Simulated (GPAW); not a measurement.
# Bands by layer and vacuum level of monolayer ScHCl, part 3 of 4

Aim: the bands that angle-resolved photoemission would see on monolayer ScHCl, and the vacuum level.

GPAW 26.7.0; DFT, LDA, PAW datasets of GPAW, plane waves, scalar-relativistic.

So far: Set-up; The crystal that the slab is cut from; Relaxing the atoms.

### Step 4. Bands by layer

The main run: bands along the zone's path, the DOS and the planar potential.

Input file run.py:

```python
import json
import numpy as np
from ase import Atoms
from ase.parallel import paropen
from gpaw import GPAW, PW, FermiDirac, Mixer, MixerDif, setup_paths

atoms = Atoms(['Cl', 'Sc', 'H', 'H', 'Sc', 'Cl'],
              cell=[[3.39812, 0.0, 0.0], [-1.69906, 2.942857, 0.0], [0.0, 0.0, 20.743799]],
              scaled_positions=[[0.333333, 0.666667, 0.636428], [0.666667, 0.333333, 0.560281], [-0.0, 0.0, 0.535216], [0.666667, 0.333333, 0.464783], [0.0, 0.0, 0.439717], [0.333333, 0.666667, 0.363572]],
              pbc=(True, True, True))
params = dict(mode=PW(500),
              xc='LDA',
              kpts={'size': (12, 12, 1), 'gamma': True},
              occupations=FermiDirac(0.05),
              nbands=-8,
              maxiter=200,
              txt='gs.txt',
              mixer=Mixer(0.05, 8, 80))
atoms.calc = calc = GPAW(**params)
atoms.get_potential_energy()
ef = calc.get_fermi_level()
nk, ns = len(calc.get_ibz_k_points()), calc.get_number_of_spins()
out = dict(free=atoms.get_potential_energy(force_consistent=True), ef=ef, nel=calc.get_number_of_electrons(), cell=atoms.cell[:], frac=atoms.get_scaled_positions(wrap=False),
           eig=[[calc.get_eigenvalues(k, s) for k in range(nk)] for s in range(ns)], forces=atoms.get_forces(apply_constraint=False))
out['v'] = calc.get_electrostatic_potential().mean(axis=(0, 1))
out['site_potential'] = calc.get_atomic_electrostatic_potentials()
dos = calc.dos(shift_fermi_level=False)
e = ef + np.arange(-30, 12, 0.05)
out['e'], out['dos'] = e - ef, dos.raw_dos(e, width=0.15)
kpts = [[0.333333, 0.333333, 0.0], [0.316667, 0.316667, 0.0], [0.3, 0.3, 0.0], [0.283333, 0.283333, 0.0], ..., [0.35, 0.3, 0.0]]  # list cut here
bands = calc.fixed_density(kpts=kpts, symmetry='off', txt='bands.txt', convergence={'bands': -2})
out['band_e'] = [[bands.get_eigenvalues(k, s) for k in range(len(kpts))] for s in range(ns)]
bands.write('bands.gpw', mode='all')
with paropen('out.json', 'w') as f:
    json.dump(out, f, default=lambda a: a.tolist())
```

Launch:

```
OMP_NUM_THREADS=1 mpirun -n 4 gpaw python run.py > run.log
```

Numbers of over 12 decimals in the logs are rounded to 6 here.

What it wrote:

```text
__  _  _
 | _ |_)|_||  |
 |__||  | ||/\| - 26.7.0

units:  Angstrom and eV
cores:  4
OpenMP: True

Versions:

Paths:

Git-hashes:

OMP_NUM_THREADS: 1

Environment variables:
  GPAW_CPUPY:          False
  GPAW_DEBUG:          False
  GPAW_MPI_BACKEND:    cgpaw
  GPAW_MPI_OPTIONS:    None
  GPAW_NO_C_EXTENSION: False
  GPAW_NO_GPU_MPI:     False
  GPAW_TRACE:          False
  GPAW_USE_GPUS:       False

Input parameters:
  mode=PW(ecut=500.0),
  kpts=MonkhorstPack(size=(12, 12, 1), gamma=True),
  maxiter=200,
  mixer=Pulay(name='pulay', nmaxold=8, beta=0.05, weight=80, sigma=0.015, g_ss=None),
  nbands=-8,
  occupations=Occupations(name='fermi-dirac', width=0.05, fixmagmom=False),
  xc=XC(name='LDA')

Diagonalizing LCAO Hamiltonian
Converting LCAO to pw mode

         Cl

            Sc

       H
            H
       Sc
         Cl

Atoms  # Å, Bohr magnetons
|   | symbol |         x |        y |         z |    initial magnetic moments |
|---|--------|-----------|----------|-----------|-----------------------------|
| 0 |     Cl | -0.000002 | 1.961906 | 13.201935 | ( 0.0000,  0.0000,  0.0000) |
| 1 |     Sc |  1.699062 | 0.980951 | 11.622356 | ( 0.0000,  0.0000,  0.0000) |
| 2 |      H |  0.000000 | 0.000000 | 11.102413 | ( 0.0000,  0.0000,  0.0000) |
| 3 |      H |  1.699062 | 0.980951 |  9.641365 | ( 0.0000,  0.0000,  0.0000) |
| 4 |     Sc |  0.000000 | 0.000000 |  9.121401 | ( 0.0000,  0.0000,  0.0000) |
| 5 |     Cl | -0.000002 | 1.961906 |  7.541864 | ( 0.0000,  0.0000,  0.0000) |

Unit cell  # Å
| periodic |         x |        y |         z |   lengths |     angles |
|----------|-----------|----------|-----------|-----------|------------|
|      yes |  3.398120 | 0.000000 |  0.000000 |  3.398120 |  90.000000 |
|      yes | -1.699060 | 2.942857 |  0.000000 |  3.398119 |  90.000000 |
|      yes |  0.000000 | 0.000000 | 20.743799 | 20.743799 | 120.000010 |

Number of symmetries: 1
Symmetry operations  # r_c * U_cc + t_c -> r_c
|   | kind |            matrix            |
|---|------|------------------------------|
| 0 |  E   |  1, 0, 0,  0, 1, 0,  0, 0, 1 |

BZ-sampling:
  Number of BZ points: 144
  Number of IBZ points: 74

  Monkhorst-Pack size: [12, 12, 1]
  Monkhorst-Pack shift: [0.041667, 0.041667, 0.0]

K-points  # in reciprocal-cell coordinates
|     |                                coordinates |     weight |
|-----|--------------------------------------------|------------|
|   0 | ( -0.00000000,  -0.00000000,   0.00000000) | 0.00694444 |
|   1 | ( -0.00000000,   0.08333333,   0.00000000) | 0.01388889 |
|   2 | ( -0.00000000,   0.16666667,   0.00000000) | 0.01388889 |
|   3 | ( -0.00000000,   0.25000000,   0.00000000) | 0.01388889 |
|   4 | ( -0.00000000,   0.33333333,   0.00000000) | 0.01388889 |
|   5 | ( -0.00000000,   0.41666667,   0.00000000) | 0.01388889 |
|   6 | ( -0.00000000,   0.50000000,   0.00000000) | 0.00694444 |
|   7 | (  0.08333333,  -0.41666667,   0.00000000) | 0.01388889 |
|   8 | (  0.08333333,  -0.33333333,   0.00000000) | 0.01388889 |
|   9 | (  0.08333333,  -0.25000000,   0.00000000) | 0.01388889 |
| ... |                                            |            |
|  73 | (  0.50000000,   0.50000000,   0.00000000) | 0.00694444 |

Plane wave coefficients: 5307
Cutoff: 500.0 eV

Spin-components: 1 (collinear spins)
Bands:           27
Projectors:      28
Spin-degeneracy: 2
Datatype:        complex128

  Storage: CPU
  Wave functions: 169_654_176 bytes (42_413_544 per core)
  Projectors: 182_221_152 bytes (45_555_288 per core)

Parallelization:
  kpt:    4
  domain: 1
  band:   1

Density:
  Valence electrons: 38.0
  Components: 1
  Grid points: [ 18  18 108]
  Charge: 0.0  # |e|

Potential:
  Grid points: [ 18  18 108]

species:
  Cl:
    name:    Chlorine
    Z:       17.0
    valence: 7
    core:    10
    charge:  0.0  # [|e|]
    file:    Cl.LDA.gz
    compensation charges:
      type: gauss
      rc: 0.25  # [Å]
      lmax: 2
    cutoffs:
      filter: 1.40  # [Å]
      core: 1.49  # [Å]
    projectors
    | kind |    occ | energy [eV] | rcut [Å] |
    |------|--------|-------------|----------|
    |   3s |  2.000 |     -20.688 |    0.794 |
    |   3p |  5.000 |      -8.701 |    0.794 |
    |    s |        |       6.523 |    0.794 |
    |    p |        |      18.511 |    0.794 |
    |    d |        |       0.000 |    0.794 |

    Using partial waves for Cl as LCAO basis

  Sc:
    name:    Scandium
    Z:       21.0
    valence: 11
    core:    10
    charge:  0.0  # [|e|]
    file:    Sc.LDA.gz
    compensation charges:
      type: gauss
      rc: 0.39  # [Å]
      lmax: 2
    cutoffs:
      filter: 2.14  # [Å]
      core: 1.08  # [Å]
    projectors
    | kind |    occ | energy [eV] | rcut [Å] |
    |------|--------|-------------|----------|
    |   3s |  2.000 |     -54.706 |    1.228 |
    |   4s |  2.000 |      -4.292 |    1.228 |
    |   3p |  6.000 |     -33.568 |    1.281 |
    |   4p |  0.000 |      -1.520 |    1.281 |
    |   3d |  1.000 |      -3.425 |    1.196 |
    |    d |        |      23.786 |    1.196 |

    Using partial waves for Sc as LCAO basis

  H:
    name:    Hydrogen
    Z:       1.0
    valence: 1
    core:    0
    charge:  0.0  # [|e|]
    file:    H.LDA.gz
    compensation charges:
      type: gauss
      rc: 0.15  # [Å]
      lmax: 2
    cutoffs:
      filter: 0.85  # [Å]
      core: 0.53  # [Å]
    projectors
    | kind |    occ | energy [eV] | rcut [Å] |
    |------|--------|-------------|----------|
    |   1s |  1.000 |      -6.353 |    0.476 |
    |    s |        |      20.858 |    0.476 |
    |    p |        |       0.000 |    0.476 |

    Using partial waves for H as LCAO basis

Reference energy: -66545.773608  # eV

eigensolver:
  PPCG
  Converge bands: occupied
  niter=2

density mixing:
  Pulay-Mixer
  Linear mixing parameters: 0.05
  Old densities: 8
  Fourier metric: weight=80, sigma=0.015

occupation numbers:
  Fermi-Dirac:
    width: 0.0500  # eV

poisson solver:
  ecut: 4000.0  # eV

xc functional:
  name: None

Initialization done in: 2.245 s

convergence criteria:
- Maximum [total energy] change in last 3 cyles: 0.0005 eV / valence electron
- Maximum integral of absolute [dens]ity change: 0.0001 electrons / valence electron
- Maximum integral of absolute [eigenst]ate change: 4e-08 eV^2 / valence electron
maximum number of iterations: 200

SCF iterations
|iter     |     time |      energy | eigst |  dens |
|---------|----------|-------------|-------|-------|
|iter:   1|       0s |  -32.411041 | +0.68 |       |
|iter:   2|       5s |  -32.061636 | -0.67 | -1.20 |
|iter:   3|      10s |  -30.967372 | -0.32 | -1.23 |
|iter:   4|      15s |  -30.913756 | -1.47 | -1.42 |
|iter:   5|      20s |  -30.717115 | -0.94 | -1.48 |
|iter:   6|      25s |  -30.713849 | -2.09 | -1.88 |
|iter:   7|      30s |  -30.710697c| -2.00 | -1.85 |
|iter:   8|      35s |  -30.701641c| -2.64 | -2.19 |
|iter:   9|      40s |  -30.702310c| -3.00 | -2.52 |
|iter:  10|      45s |  -30.701798c| -3.62 | -2.77 |
|iter:  11|      49s |  -30.701777c| -4.80 | -3.23 |
|iter:  12|      54s |  -30.701763c| -4.96 | -3.27 |
|iter:  13|      59s |  -30.701761c| -5.77 | -3.90 |
|iter:  14|      64s |  -30.701762c| -6.78 | -3.88 |
|iter:  15|      69s |  -30.701761c| -6.32 | -4.04c|
|iter:  16|      74s |  -30.701760c| -7.06 | -4.45c|
|iter:  17|      79s |  -30.701760c| -7.88c| -4.64c|

Converged in 17 steps
SCF loop duration: 83.229 s (4.896 s/step)
Energy contributions relative to reference atoms: (reference = -66545.773608)

Energy contributions:
  Kinetic:          22.588074
  Coulomb:         -22.866373
  Zero:              0.341380
  External:          0.000000
  Xc:              -30.760339
  Entropy:          -0.009004
  Spinorbit:         0.000000
  ----------------------------
  Free energy:     -30.706262
  Extrapolated:    -30.701760

dipole moment: (-5.831687, -9.112584, 0.000018)  # |e|*Ang

Fermi level: 0.419
Eigenvalues  # (at kpt = [-0.000, -0.000, 0.000])
| band index |      eig [eV] | occ [0-2] |
|------------|---------------|-----------|
|          0 |       -49.240 |     2.000 |
|        ... |               |           |
|         10 |        -7.943 |     2.000 |
|         11 |        -6.733 |     2.000 |
|         12 |        -4.620 |     2.000 |
|         13 |        -4.111 |     2.000 |
|         14 |        -4.111 |     2.000 |
|         15 |        -4.067 |     2.000 |
|         16 |        -4.067 |     2.000 |
|         17 |        -3.512 |     2.000 |
|         18 |         0.936 |     0.000 |
|         19 |         0.936 |     0.000 |
|         20 |         0.974 |     0.000 |
|         21 |         1.417 |     0.000 |
|         22 |         1.417 |     0.000 |
|         23 |         1.912 |     0.000 |
|         24 |         1.912 |     0.000 |
|         25 |         2.971 |     0.000 |
|         26 |         2.971 |     0.000 |

No gap
No difference between direct/indirect transitions

Forces  # eV/Ang
|        x |        y |        z |
|----------|----------|----------|
|  0.00001 | -0.00001 | -0.00748 |  # Cl   0
| -0.00002 |  0.00001 | -0.00545 |  # Sc   1
|  0.00001 | -0.00000 | -0.02652 |  # H    2
| -0.00001 |  0.00000 |  0.02641 |  # H    3
|  0.00000 | -0.00000 |  0.00588 |  # Sc   4
|  0.00001 | -0.00000 |  0.00697 |  # Cl   5

Force computation time: 0.405  # s

timing:  # [seconds]
  Total:  201.054  # ━━━━━━━━━━━━━━━━━━━━━━━━━━━━━━━━━━━━━━━━━━━━━━━━━━━━━━━━
  Init:     1.829  # ╸
  SCF:     83.229  # ━━━━━━━━━━━━━━━━━━━━━━━
  Forces:   0.405  #

Max RSS: 358.367  # MiB
```

Wall time 3.4 min (4 MPI ranks of Arm Neoverse V1, shared host).

Numbers from this step:

- Fermi energy: 0.4186 eV
- DOS at the Fermi level: 1.113 states/eV/cell

A(k,E), total over k along the path and E. Zero: Fermi level.

Values in eV⁻¹, 12 rows by 16 columns, each cell a mean:
```
2.53 2.79 2.88 2.69 2.80 3.37 3.50 3.45 3.18 2.49 1.38 1.05 1.03 1.08 1.46 2.36
0.39 0.61 1.05 1.71 2.28 2.96 3.46 3.29 2.48 1.99 1.41 0.79 0.59 0.90 1.03 0.42
0.17 0.19 0.24 0.43 1.04 0.85 0.48 0.61 1.11 0.76 0.54 0.80 0.90 0.60 0.22 0.17
0.56 0.67 0.90 0.92 0.39 0.18 0.16 0.17 0.24 0.71 0.96 0.63 0.43 0.44 0.51 0.55
0.64 0.55 0.32 0.17 0.13 0.12 0.12 0.12 0.12 0.15 0.27 0.63 0.84 0.81 0.71 0.65
0.12 0.12 0.12 0.12 0.14 0.16 0.17 0.17 0.15 0.13 0.13 0.14 0.15 0.14 0.13 0.12
0.12 0.13 0.15 0.21 0.38 0.66 0.68 0.70 0.51 0.27 0.19 0.16 0.16 0.15 0.13 0.13
0.26 0.29 0.45 1.25 2.19 2.84 3.57 3.18 2.56 1.82 0.89 0.51 0.44 0.36 0.29 0.26
2.02 2.19 2.90 3.05 2.47 2.72 2.47 2.68 2.44 2.69 3.49 3.65 3.56 3.14 2.22 2.02
3.29 4.01 3.07 1.95 1.96 0.88 0.40 0.56 1.55 1.84 1.69 2.39 2.74 3.26 4.10 3.32
3.16 1.80 1.79 1.92 1.21 0.63 0.38 0.47 0.92 1.69 2.00 1.06 0.67 0.74 1.34 3.10
0.78 1.19 1.20 1.05 0.64 0.65 0.85 0.78 0.50 0.85 1.22 1.66 1.80 1.80 1.50 0.81
```
Columns: k along the path (Å⁻¹) from 0 to 2.92; rows upwards: E (eV) from -7.7 to 1.61.

A(k,E), top over k along the path and E. Zero: Fermi level.

Values in eV⁻¹, 12 rows by 16 columns, each cell a mean:
```
0.67 0.70 0.70 0.64 0.69 0.85 0.87 0.87 0.79 0.59 0.29 0.19 0.18 0.21 0.35 0.62
0.10 0.16 0.26 0.41 0.53 0.67 0.79 0.75 0.56 0.45 0.33 0.19 0.14 0.23 0.27 0.11
0.04 0.04 0.05 0.09 0.20 0.18 0.12 0.14 0.23 0.16 0.14 0.22 0.26 0.16 0.05 0.04
0.06 0.08 0.13 0.15 0.08 0.05 0.04 0.05 0.06 0.14 0.18 0.12 0.08 0.08 0.07 0.06
0.07 0.07 0.05 0.04 0.04 0.04 0.04 0.04 0.04 0.04 0.06 0.11 0.15 0.13 0.09 0.07
0.03 0.03 0.03 0.04 0.05 0.06 0.06 0.06 0.05 0.04 0.04 0.04 0.04 0.04 0.03 0.03
0.04 0.04 0.05 0.07 0.13 0.23 0.24 0.24 0.18 0.10 0.07 0.06 0.05 0.05 0.04 0.04
0.08 0.09 0.15 0.41 0.82 1.20 1.56 1.37 1.03 0.65 0.31 0.19 0.17 0.13 0.09 0.08
0.52 0.61 1.00 1.26 1.11 1.22 1.07 1.19 1.10 1.16 1.35 1.34 1.29 1.12 0.64 0.52
1.29 1.67 1.32 0.87 0.88 0.38 0.16 0.23 0.69 0.84 0.70 0.91 1.00 1.22 1.65 1.30
1.41 0.78 0.76 0.79 0.45 0.22 0.14 0.17 0.33 0.67 0.85 0.44 0.27 0.31 0.58 1.38
0.34 0.48 0.39 0.26 0.17 0.23 0.29 0.27 0.17 0.21 0.37 0.67 0.78 0.78 0.65 0.35
```
Columns: k along the path (Å⁻¹) from 0 to 2.92; rows upwards: E (eV) from -7.7 to 1.61.

A(k,E), middle over k along the path and E. Zero: Fermi level.

Ten even steps from '0' (0.04 eV⁻¹) to '9' (2.37 eV⁻¹), each cell a mean:
```
655544445566666666531111111245
235678777778888764333333333343
001123456779998766421110112200
000000012354345422222211121000
000000012310001231000111100000
000000232000000013210000000000
111223210000000000232100001111
443321000000000000012333333444
000000000000000000000011111000
000000000000000000000000000000
000000000000000000000000000000
000000000000000000000000000000
000000000111111100000000000000
000000012211211122100000000000
000012321111111112321000000000
233443210011111001234433333322
765321000000000000012355655667
122211000000000000001222233221
111111110000000001111100000111
110001111100000011110000000001
001111100111111100011000000100
000012321000000002321111110000
```
Columns: k along the path (Å⁻¹) from 0 to 2.92; rows upwards: E (eV) from -7.7 to 1.61.

[end of part 3 of 4]

[Logs are printed without paths, hosts, clocks, repeated set-up lines and the standing remarks that a program may print on its own settings, such as how far it seeks lower states.]

[Hosts, paths, dates, database ids (printed as entryN), source tags and the programs' standing remarks are cut or masked in the printed files.]

[Maps of the electrostatic potential energy from the unnamed code leave out the sawtooth potential of an applied field or a dipole correction, so their vacuum need not be flat; work functions include it.]
